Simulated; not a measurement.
# H_F in K2TiF6 (P-3m1), charge +1, part 2 of 2

Wanted: the geometry of H_F at charge +1 in K2TiF6 (P-3m1), and the states that it brings. We take a cell of 54 host atoms with 1 F taken out and 1 H put in.

Plane-wave PAW DFT, PBEsol and r2SCAN; relaxation and single points of a defect supercell at fixed charge in a uniform background.

So far: The structure; Relaxing the atoms, PBEsol.

### Step 2. Relaxing the atoms, PBEsol (continued)

Level of this step: plane-wave PAW DFT, PBEsol; relaxation of all atoms of a defect supercell at fixed charge in a uniform background.

Step by step (22 of 31):

| step | energy less that of the first step (eV) | largest force component (eV/Å) |
| --- | --- | --- |
| 1 | 0.0000 | 4.1144 |
| 2 | -1.2778 | 2.1849 |
| 4 | -1.7622 | 0.1781 |
| 5 | -1.7868 | 0.0918 |
| 7 | -1.8298 | 0.1462 |
| 8 | -1.8467 | 0.1451 |
| 10 | -1.7356 | 1.0516 |
| 11 | -1.8581 | 0.0674 |
| 12 | -1.8595 | 0.0394 |
| 14 | -1.8743 | 0.3848 |
| 15 | -1.9002 | 0.3846 |
| 17 | -1.9985 | 0.2984 |
| 18 | -2.0318 | 1.2034 |
| 20 | -2.1326 | 0.3464 |
| 21 | -2.1962 | 0.3950 |
| 22 | -2.3231 | 0.6752 |
| 24 | -2.6687 | 0.5589 |
| 25 | -2.8278 | 0.2838 |
| 27 | -2.8489 | 0.1471 |
| 28 | -2.8595 | 0.0623 |
| 30 | -2.8606 | 0.0149 |
| 31 | -2.8606 | 0.0149 |

Relaxation steps 10, 19 were tried and not accepted.

The atoms that moved most (Å, from the sites as typed, ahead of the random displacement, the mean shift of all atoms taken out):

| atom | dx | dy | dz | length |
| --- | --- | --- | --- | --- |
| H15 | 0.892 | -1.751 | -1.111 | 2.257 |
| F23 | 0.234 | 0.159 | 0.495 | 0.570 |
| F50 | -0.236 | 0.258 | -0.396 | 0.528 |
| F39 | -0.176 | -0.055 | -0.280 | 0.335 |
| F48 | -0.250 | 0.200 | 0.014 | 0.320 |
| F42 | -0.191 | -0.128 | 0.217 | 0.316 |
| Ti36 | 0.097 | 0.132 | 0.237 | 0.289 |
| F54 | -0.044 | -0.278 | -0.057 | 0.287 |

The largest force component ends at 0.0149 eV/Å, within the tolerance of 0.02 eV/Å. The energy fell by 2.86 eV, counted from the randomly displaced start.

Neighbours of H15 at the end:

| atom | distance (Å) |
| --- | --- |
| F17 | 1.093 |
| F23 | 1.201 |
| F27 | 2.462 |
| Ti36 | 2.694 |
| Ti9 | 2.763 |
| K5 | 2.780 |
| F12 | 2.804 |
| K2 | 2.839 |

Among the atoms that came to bonding distance: F17–H15 1.09 Å (from 2.69); F23–H15 1.20 Å (from 2.98).

### Step 3. Levels and charges at this geometry

Defect states can disperse in a cell of this size, so the energy is taken again at a 2×2×2 shifted mesh, on the relaxed structure. This run also reports how far each state near the gap is spread, and the spin density at the nuclei.

The sampling is now a 2×2×2 shifted mesh.

File qp1_M1.point/input.yaml:

```yaml
crystal:
  checkpoint: "../qp1_M1.relax.run"
  host: checkpoint
total_charge: 1
basis:
  ecutwfc: 420
  xc_grid: 2
hamiltonian:
  xc: pbesol
kpoints:
  mp_grid: { grid: [2, 2, 2], shift: [0.5, 0.5, 0.5] }
magnetization:
  spin_polarized: true
  initial_magnetization: 1
  spin_locking: { lock_magnetization: hard }
scf:
  occupations: { method: fermi_dirac, width: 0.01 }
  max_iter: 60
output:
  forces: true
  eigenvalues: true
  charged_corrections:
    epsilon: [2.35, 2.35, 2.3]
    static_epsilon: [9.46, 9.46, 10.69]
    defect_position: [0.666667, 0.490405, 0.387277]
  eigenstates: { localisation: true }
  populations: true
  efg: {}
  band_densities: [{ bands: [v1, v1] }, { bands: [c1, c1] }]
  write_density: true
  write_potential: true
  volumetric_format: npy
  elf: true
checkpoint:
  read: "../qp1_M1.relax.run"
  write: "../qp1_M1.point.run"
  compress: false
  write_wavefunctions: false
  write_every: 100000
```

On the command line:

```
dft run input.yaml --threads 4 --pin off --max-ram 7536MiB --backend cpu --events-out ev --progress --plain --runs-dir out
```

Numbers of over 12 decimals in the logs are rounded to 6 here.

Output:

```text
[...]
crystal.checkpoint: the structure is that of <dir>, a `relax` run, at its step 31: its result, under pbesol at a charge of 1 e; 54 atoms read, 0 with a starting moment; crystal.structure_sha256 for this input is
[...]
Crystal: 54 atoms, lattice volume = 785.695 Å³
Basis set: ecut = 420 eV, 15427 PW (Γ), exchange–correlation on 144×144×128 points (8 copies of the dense FFT grid, shifted against one another)
Bands: 267, of which v1, the nominal top of the filled ones, is band 213 counted from 1 (212 counted from 0)
Symmetry: 1 space group operations
[...]
k-points: 4 of 8 (time reversal used)
[...]
Starting moments: Σ|m| = 1 μB on 54 of 54 sites; this step starts from the density that it was given
[...]
SCF iter   9: F=-61145.972581 eV  HF=-61145.972581 eV  |F-HF|=7.28e-12  |Δ(HF+E_count)|=  6.33e-10  Δρ=2.42e-7 (↑2.42e-7 ↓1.70e-7)  dr2=6.51e-10  dr2_m=1.49e-10  M=1.000 μB ∫|m|=1.082 μB  ethr=5.54e-12  ⟨swp⟩=6.0  Hψ=9536  notcnv=0
SCF 1 converged in 9 iterations: F = -61145.972581 eV  dr2 = 6.51e-10
[...]
SCF converged after 9 iterations
Stability checked in part: among states of this total moment the steps that led to this state did not find it unstable. No probe was made; neither looks for a lower state of another moment (fixed_total_moment; see scf.lower_state_search)
Magnetization: 1.0000 μB (213.0000 up, 212.0000 down)
Absolute magnetization: 1.0813 μB (∫|ρ↑−ρ↓|, with the PAW one-centre terms)
[...]
Per-site moments (μB) at R_I (Å): [(0.000328783, 1.119389), (0.000142899, 1.107616), (0.000155508, 1.135863), [... 51 left out ...]
Free energy (F): -61145.972581 eV
[...]
Internal energy: -61145.971626 eV  (E = F + TS)
E sigma→0 (E₀):  -61145.972103 eV
Entropy (-TS):   -0.000955 eV (-0.018 meV/atom)
Fermi energy:    6.488227 (↑ 6.488227, ↓ 4.143222) eV
[...]
--- Forces (eV/Å), atoms counted from 1 ---
  atom   1  K     -0.00039884     0.00165673    -0.00020264
  atom   2  K      0.00221724     0.00003378     0.00087341
  [... 3 atoms left out ...]
  atom   6  K     -0.00407072     0.00211837     0.00141481
  [... 4 atoms left out ...]
  atom  11  F      0.00323561     0.00099616    -0.00023804
  atom  12  F     -0.00136685    -0.00009055     0.00129448
  [... 2 atoms left out ...]
  atom  15  H      0.00246801     0.00069246     0.00843944
  [... 1 atom left out ...]
  atom  17  F      0.00328263     0.00221475     0.00425566
  atom  18  F      0.00078554     0.00188371     0.00167406
  [... 4 atoms left out ...]
  atom  23  F     -0.00827608     0.00155907    -0.00845192
  [... 12 atoms left out ...]
  atom  36  Ti    -0.01081561     0.00060926     0.00623007
  [... 11 atoms left out ...]
  atom  48  F      0.00041024    -0.00691062    -0.00588352
  [... 1 atom left out ...]
  atom  50  F      0.00561161     0.00412221    -0.00414388
  [... 4 atoms left out ...]
  max |Σ_I F_I| component: 4.19e-6 eV/Å
--- PAW observables at the nuclei: V_zz in 10²¹ V/m², potentials from the cell's mean, atoms counted from 1 ---
  [... 10 lines on atoms farther from the defect left out ...]
  atom   6  K  V_zz =    +1.010191   η = 0.0365   by run symmetry: allowed
            electrostatic potential = -2064.671970 V   contact ρ = 34664.611079 e/Å³   contact ρ_s (e/Å³): all electrons +0.005864, valence +0.005902
  [... 8 lines on atoms farther from the defect left out ...]
  atom  11  F  V_zz =    +4.138551   η = 0.2915   by run symmetry: allowed
[...]
atom  12  F  V_zz =    +3.640045   η = 0.5333   by run symmetry: allowed
[...]
atom  15  H  V_zz =    +1.070555   η = 0.0700   by run symmetry: allowed
[...]
atom  17  F  V_zz =   +11.288535   η = 0.5430   by run symmetry: allowed
[...]
atom  18  F  V_zz =    +4.166759   η = 0.2646   by run symmetry: allowed
[...]
atom  23  F  V_zz =    +8.178623   η = 0.6446   by run symmetry: allowed
[...]
atom  36  Ti V_zz =    +3.456316   η = 0.2402   by run symmetry: allowed
[...]
atom  48  F  V_zz =    +3.542010   η = 0.2553   by run symmetry: allowed
[...]
atom  50  F  V_zz =    +3.198402   η = 0.4659   by run symmetry: allowed
[...]
F Makov-Payne    = n/a  (the rows are of the electrons' constant alone; dft place-levels tells what screens the charge)
[...]
--- Band table (eV; the first three rows and the last of 8) ---
[...]
[... further k-points left out ...]
--- Löwdin populations: 54 sites ---
  site symbol       q [e]    m [muB]
     0      K      8.1735     0.0035
     1      K      8.1702     0.0008
  [... 3 atoms left out ...]
     5      K      8.1681     0.0013
  [... 4 atoms left out ...]
    10      F      7.4997    -0.0000
    11      F      7.4844    -0.0075
  [... 2 atoms left out ...]
    14      H      0.5761     0.0004
  [... 1 atom left out ...]
    16      F      7.4634     0.0068
    17      F      7.4978     0.0000
  [... 4 atoms left out ...]
    22      F      7.4852    -0.0002
  [... 12 atoms left out ...]
    35     Ti     10.6050     0.7677
  [... 11 atoms left out ...]
    47      F      7.4918     0.0059
  [... 1 atom left out ...]
    49      F      7.4893    -0.0053
  [... 4 atoms left out ...]
  spilling = 0.003022 (of n_electrons = 425.000000)
--- Band densities, each state counted as filled ---
  window                                       electrons  max residual (eV)  cut levels
  bands: [v1, v1]                    1.000000 + 1.000000             1.7e-4           0
  bands: [c1, c1]                    1.000000 + 1.000000             9.7e-5           0
```

Elapsed: 2.3 min, on 4 threads of Arm Neoverse V2, shared host; peak memory 4.2 GiB.

In the SCF lines HF is the Harris–Foulkes energy and dr2 the Hartree energy of the density residual, in eV; the loop may stop once dr2 is under the threshold and the program's other checks hold. Hψ counts applications of the Hamiltonian.

Under PBEsol at a 2×2×2 shifted mesh the largest force component on this structure is 0.02 eV/Å.

From eigenstates.tsv, first k-point; energies on the run's zero. The participation number counts the atoms that a state is spread over, of 54; bands count from 0.

| spin | band | energy (eV) | occupation | participation | largest share on | share |
| --- | --- | --- | --- | --- | --- | --- |
| down | 206 | 1.519 | 1.00 | 21.6 | F37 | 0.07 |
| down | 207 | 1.528 | 1.00 | 20.7 | F20 | 0.07 |
| down | 208 | 1.551 | 1.00 | 20.0 | F45 | 0.08 |
| down | 209 | 1.561 | 1.00 | 20.1 | F24 | 0.08 |
| down | 210 | 1.577 | 1.00 | 19.3 | F47 | 0.10 |
| down | 211 | 1.624 | 1.00 | 21.2 | F53 | 0.08 |
| down | 212 | 6.674 | 0.00 | 3.2 | Ti9 | 0.53 |
| down | 213 | 6.685 | 0.00 | 4.6 | Ti8 | 0.36 |
| down | 214 | 6.698 | 0.00 | 6.2 | Ti8 | 0.24 |
| down | 215 | 6.710 | 0.00 | 6.0 | Ti34 | 0.31 |
| down | 216 | 6.717 | 0.00 | 5.5 | Ti34 | 0.36 |
| up | 207 | 1.528 | 1.00 | 20.7 | F20 | 0.07 |
| up | 208 | 1.551 | 1.00 | 20.0 | F45 | 0.08 |
| up | 209 | 1.561 | 1.00 | 20.1 | F24 | 0.08 |
| up | 210 | 1.577 | 1.00 | 19.3 | F47 | 0.10 |
| up | 211 | 1.624 | 1.00 | 21.2 | F53 | 0.08 |
| up | 212 | 6.441 | 0.99 | 2.5 | Ti36 | 0.62 |
| up | 213 | 6.538 | 0.01 | 2.1 | Ti9 | 0.67 |
| up | 214 | 6.564 | 0.00 | 2.0 | Ti9 | 0.70 |
| up | 215 | 6.669 | 0.00 | 5.0 | Ti9 | 0.33 |
| up | 216 | 6.696 | 0.00 | 6.3 | Ti34 | 0.28 |
| up | 217 | 6.702 | 0.00 | 6.6 | Ti34 | 0.24 |

Under PBEsol at the first k-point of a 2×2×2 shifted mesh, the highest filled state is spin up, spread over 2 of 54 atoms, and the lowest empty one, 0.10 eV above it, is spin up, spread over 2 of 54 atoms.

Löwdin populations of the atoms near the centre, and their excess over far atoms of the same element, which can also hold differences between inequivalent host sites (the log counts sites from 0):

| atom | distance from the centre (Å) | electrons | excess |
| --- | --- | --- | --- |
| Ti36 | 2.03 | 10.605 | 0.157 |
| F50 | 2.15 | 7.489 | -0.005 |
| H15 | 2.25 | 0.576 | - |
| F23 | 2.49 | 7.485 | -0.009 |
| F12 | 2.53 | 7.484 | -0.010 |
| F48 | 2.57 | 7.492 | -0.002 |
| F17 | 2.58 | 7.463 | -0.031 |
| F11 | 2.96 | 7.500 | 0.006 |

The largest moments in the atoms' spheres: Ti36 0.48, Ti9 0.13, F54 0.02, F12 -0.01, F50 0.00, F17 0.00 μB.

Contact couplings A = (2/3) μ0 ge μB gN μN ρs / (2S h), for each element's most abundant magnetic isotope:

| atom | isotope | distance from the centre (Å) | contact spin density (e/Å³) | A (MHz) |
| --- | --- | --- | --- | --- |
| F17 | 19F | 2.58 | 0.0854 | 53.2 |
| F54 | 19F | 3.80 | 0.0434 | 27.1 |
| Ti36 | 47Ti | 2.03 | 0.550 | -20.6 |
| F39 | 19F | 5.03 | 0.0165 | 10.3 |
| F48 | 19F | 2.57 | -0.0117 | -7.3 |
| Ti9 | 47Ti | 3.94 | -0.179 | 6.7 |
| F23 | 19F | 2.49 | 0.0103 | 6.4 |
| F18 | 19F | 2.96 | 0.00422 | 2.6 |
| F44 | 19F | 5.16 | 0.00391 | 2.4 |
| F42 | 19F | 4.42 | 0.00332 | 2.1 |

Spin density in the bc plane at fractional x = 0.667, through the centre, with atoms of K and Ti and F within 0.45 Å of it.

Values in e/Å³, 13 rows by 16 columns, each cell a mean:
```
0.00 0.00 0.00 0.00 0.03 0.10 0.01 0.00 0.00 0.00 0.00 0.00 0.00 0.00 0.00 0.00
0.00 0.00 0.00 0.00 0.01 0.02 0.00 0.00 0.00 0.00 0.00 0.00 0.00 0.00 0.00 0.00
0.00 0.00 0.00 0.00 0.00 0.00 0.00 0.00 0.00 0.00 0.00 0.00 0.00 0.00 0.00 0.00
0.00 0.00 0.00 0.00 0.00 0.01 0.00 0.00 0.00 0.00 0.00 0.00 0.00 0.00 0.00 0.00
0.00 0.00 0.03 0.02 0.03 0.05 0.00 0.00 0.00 0.00 0.00 0.00 0.00 0.00 0.00 0.00
0.00 0.00 0.00 0.00 0.09 0.28 0.08 0.00 0.00 0.00 0.00 0.00 0.00 0.00 0.00 0.00
0.00 0.00 0.00 0.01 0.13 0.46 0.17 0.01 0.00 0.00 0.00 0.00 0.00 0.00 0.00 0.00
0.00 0.00 0.00 0.00 0.01 0.12 0.10 0.02 0.00 0.00 0.00 0.00 0.00 0.00 0.00 0.00
0.00 0.00 0.00 0.00 0.00 0.01 0.01 0.01 0.00 0.00 0.00 0.00 0.00 0.00 0.00 0.00
0.00 0.00 0.00 0.00 0.00 0.00 0.00 0.00 0.00 0.00 0.00 0.00 0.00 0.00 0.00 0.00
0.00 0.00 0.00 0.00 0.00 0.00 0.00 0.00 0.00 0.00 0.00 0.00 0.00 0.00 0.00 0.00
0.00 0.00 0.00 0.00 0.01 0.03 0.01 0.00 0.00 0.00 0.00 0.00 0.00 0.00 0.00 0.00
0.00 0.00 0.00 0.00 0.01 0.12 0.03 0.00 0.00 0.00 0.00 0.00 0.00 0.00 0.00 0.00
```
Columns run along b (9.9 Å), rows up along c (9.3 Å). Atoms in or near the plane, at fractional coordinates: K at (0.99, 0.35), K at (0.68, 0.14), Ti at (0.34, 0.00), F at (0.18, 0.10), K at (0.00, 0.85), K at (0.68, 0.66), Ti at (0.34, 0.53), F at (0.49, 0.91), F at (0.15, 0.61).

ELF of down spins in the bc plane at fractional x = 0.667, through the centre, with atoms of K and Ti and F within 0.45 Å of it. It is the smooth field of the valence electrons, not physical close to the nuclei.

Ten even steps from '0' (0.00) to '9' (0.87), each cell a mean:
```
6410110364644898510000000036
9961000146427879830000000489
8994000000038889730000001799
7995000110026898510000001798
9983000000002453001210001699
9730000000000000158874100268
3101442000000000599998400012
0037887300000001798799500000
0169888411100000699899400000
0169888347510000389997200000
0158985364641000047752000000
0014652463551000001100000000
6310110267740000000000000136
9951000012100000000000000589
8983000000000000000000002899
7994000100000000000000002898
9982000000000000000000002799
9730000000000000146541000379
3101342000121000489997200012
0026887300222001799999400000
0159988610111001798799500000
0169878512100000599999300000
0048987357630000169985100000
0014762461551464102320000000
```
Columns run along b (9.9 Å), rows up along c (9.3 Å). Atoms in or near the plane, at fractional coordinates: K at (0.99, 0.35), K at (0.68, 0.14), Ti at (0.34, 0.00), F at (0.18, 0.10), K at (0.00, 0.85), K at (0.68, 0.66), Ti at (0.34, 0.53), F at (0.49, 0.91), F at (0.15, 0.61).

ELF in the bc plane at fractional x = 0.667, through the centre, with atoms of K and Ti and F within 0.45 Å of it. It is the smooth field of the valence electrons, not physical close to the nuclei.

Ten even steps from '0' (0.00) to '9' (0.87), each cell a mean:
```
6410110364644898510000000036
9961000146527879830000000489
8994000001038889720000001799
7995000110026898510000001798
9983000000002453001210001699
9730000000000000158874100268
3101442000000000599998400012
0037886300000001798799500000
0169888312000000699899400000
0169887346510000389997200000
0158985354641000047752000000
0014652463541000001100000000
6310110257851000000000000136
9951000013541000000000000589
8983000000122100000000002899
7994000000000000000000002898
9982000000000000000000002799
9730000000000000146541000379
3101342000121000489997200012
0026887300222001799999400000
0159988510111001798799500000
0169878512100000599999300000
0048987357630000169985100000
0014662461451464102320000000
```
Columns run along b (9.9 Å), rows up along c (9.3 Å). Atoms in or near the plane, at fractional coordinates: K at (0.99, 0.35), K at (0.68, 0.14), Ti at (0.34, 0.00), F at (0.18, 0.10), K at (0.00, 0.85), K at (0.68, 0.66), Ti at (0.34, 0.53), F at (0.49, 0.91), F at (0.15, 0.61).

### Step 4. Single point, r2SCAN

r2SCAN on the same structure is run to see how far the result rests on the functional, though not on the errors that semilocal functionals share; the sampling changes too, to one point at (¼, ¼, ¼), so differences hold both changes.

The sampling is now one point at (¼, ¼, ¼).

File qp1_M1.r2scan/input.yaml:

```yaml
crystal:
  checkpoint: "../qp1_M1.relax.run"
  host: checkpoint
total_charge: 1
basis:
  ecutwfc: 500
  xc_grid: 2
hamiltonian:
  xc: r2scan
kpoints:
  mp_grid: { grid: [1, 1, 1], shift: [0.25, 0.25, 0.25] }
magnetization:
  spin_polarized: true
  initial_magnetization: 1
  spin_locking: { lock_magnetization: hard }
scf:
  occupations: { method: fermi_dirac, width: 0.01 }
  max_iter: 60
output:
  forces: true
  eigenvalues: true
  charged_corrections:
    epsilon: [2.35, 2.35, 2.3]
    static_epsilon: [9.46, 9.46, 10.69]
    defect_position: [0.666667, 0.490405, 0.387277]
checkpoint:
  write: "../qp1_M1.r2scan.run"
  compress: false
  write_wavefunctions: false
  write_every: 100000
```

Output:

```text
[...]
Warning: This run holds its total moment fixed (magnetization.spin_locking.lock_magnetization: hard) and mixes its density by anderson or broyden (scf.mixing.algorithm, typed or taken by auto). [...]
[...]
Crystal: 54 atoms, lattice volume = 785.695 Å³
Basis set: ecut = 500 eV, 19929 PW (Γ), exchange–correlation on 150×150×144 points (8 copies of the dense FFT grid, shifted against one another)
Bands: 267, of which v1, the nominal top of the filled ones, is band 213 counted from 1 (212 counted from 0)
Symmetry: 1 space group operations
[...]
k-points: 1
[...]
Starting moments: Σ|m| = 1 μB on 1 of 54 sites
[...]
--- Forces (eV/Å), atoms counted from 1 ---
  atom   1  K     -0.00373198    -0.03105236     0.01863419
  atom   2  K      0.04121634     0.01473231     0.00110402
  [... 3 atoms left out ...]
  atom   6  K     -0.00140069    -0.00031133     0.04051030
  [... 4 atoms left out ...]
  atom  11  F      0.03011836     0.01960418    -0.03215817
  atom  12  F      0.20853592     0.12895453    -0.20783162
  [... 2 atoms left out ...]
  atom  15  H      0.14179656    -0.17372034     0.30765759
  [... 1 atom left out ...]
  atom  17  F     -0.15973968     0.03721267    -0.38716567
  atom  18  F     -0.00567696    -0.02758266    -0.02853253
  [... 4 atoms left out ...]
  atom  23  F      0.03237014     0.01745359    -0.05566741
  [... 12 atoms left out ...]
  atom  36  Ti    -0.12833507    -0.01213922    -0.09813878
  [... 11 atoms left out ...]
  atom  48  F     -0.04495451     0.28994806     0.16524445
  [... 1 atom left out ...]
  atom  50  F     -0.24703155    -0.11145192     0.09800836
  [... 4 atoms left out ...]
  max |Σ_I F_I| component: 2.37e-3 eV/Å
[...]
--- Band table (eV) ---
[...]
[key lines of the parts left out:]
SCF converged after 24 iterations
Magnetization: 1.0000 μB (213.0000 up, 212.0000 down)
Free energy (F): -61982.392833 eV
Fermi energy:    6.150766 (↑ 6.150766, ↓ 3.769688) eV
```

It took 1.7 min on 4 threads; peak memory 3.1 GiB; 6.8 min of CPU time.

Under r2SCAN at one point at (¼, ¼, ¼) the largest force component on this structure is 0.39 eV/Å, so it isn't at rest in these settings. Filled and empty levels lie 0.10 eV apart, against 0.10 eV under PBEsol at the same k-points.

The largest moments in the atoms' spheres: Ti36 0.54, Ti9 0.09, F54 0.02, F12 -0.01, F50 -0.01, F17 0.01 μB.

From the caveats of place-levels on the PBEsol run of this state at a 2×2×2 shifted mesh, each cut to its opening words:

- charge +1 (1 μB): how wide its charge is, is not read beside other atoms or cores, and a band state would take no correction
- charge +1 (1 μB): its alignment with the host at atomic sites is doubtful: the mean over the far sites moves by +0.0672 eV from their farther parts to their nearer, more than [...]
- charge +1 (1 μB): the far atoms show a dipole or second moment of the defect's charge, for which the correction takes or leaves out 0.126 eV: further moments aren't read, and [...]
- charge +1 (1 μB): its displacements don't fall off away from the defect: farther atoms stand 0.092 Å off the host's places

### Step 5. Results

| Item | Value |
| --- | --- |
| charge | +1 |
| total moment | 1.00 μB, locked in the input |
| energy gained in the first finished relaxation of this state as set up | 2.86 eV, from the randomly displaced start |
| largest displacement from the ideal sites (PBEsol) | 2.26 Å |
| neighbours of H15 (PBEsol) | F 1.09, F 1.20, F 2.46, Ti 2.69, Ti 2.76, K 2.78, F 2.80, K 2.84 Å |
| correction by place-levels, image charge and alignment (PBEsol) | 0.15 eV |
| move of H15 off its site | 2.26 Å |
| highest filled state at the first k-point | spin up, spread over 2 of 54 atoms |
| lowest empty state at the first k-point | 0.10 eV above it, spin up, spread over 2 of 54 atoms |
| largest moment in an atom's sphere | 0.48 μB on Ti36 |
| largest contact hyperfine coupling | 53 MHz (19F, F17) |
| largest moment in an atom's sphere | 0.54 μB on Ti36 |

In words: At charge +1 the cell relaxes by 2.86 eV from its start (a figure that depends in part on that start) in its first finished relaxation; after the last one (PBEsol) atoms stand up to 2.26 Å from the ideal sites; at the first k-point the highest filled state is spread over 2 of 54 atoms and the lowest empty one lies 0.10 eV above it. place-levels (PBEsol) holds charge +1 at 1 μB, and puts (+1/0) at 3.23 eV above the valence top, with a gap of 5.01 eV. The energy fell by 2.861 eV from the randomly displaced start; against the sites as typed, H15 ends farthest off, by 2.26 Å, once the mean shift is taken out. H15 ends 2.25 Å from where it was put, so the defect's name tells the start alone. Limits: PBEsol makes the gap too small and tends to spread out bound carriers.

[Logs are printed without paths, hosts, clocks, repeated set-up lines and the standing remarks that a program may print on its own settings, such as how far it seeks lower states.]

[Hosts, paths, dates, database ids (printed as entryN), source tags and the programs' standing remarks are cut or masked in the printed files.]

[A defect's name tells the site on which it was built; relaxed atoms can leave that site.]

[For some hosts the program warned that the k-mesh of the response run may be too coarse for force constants and the static dielectric constant; such warnings are not shown here.]
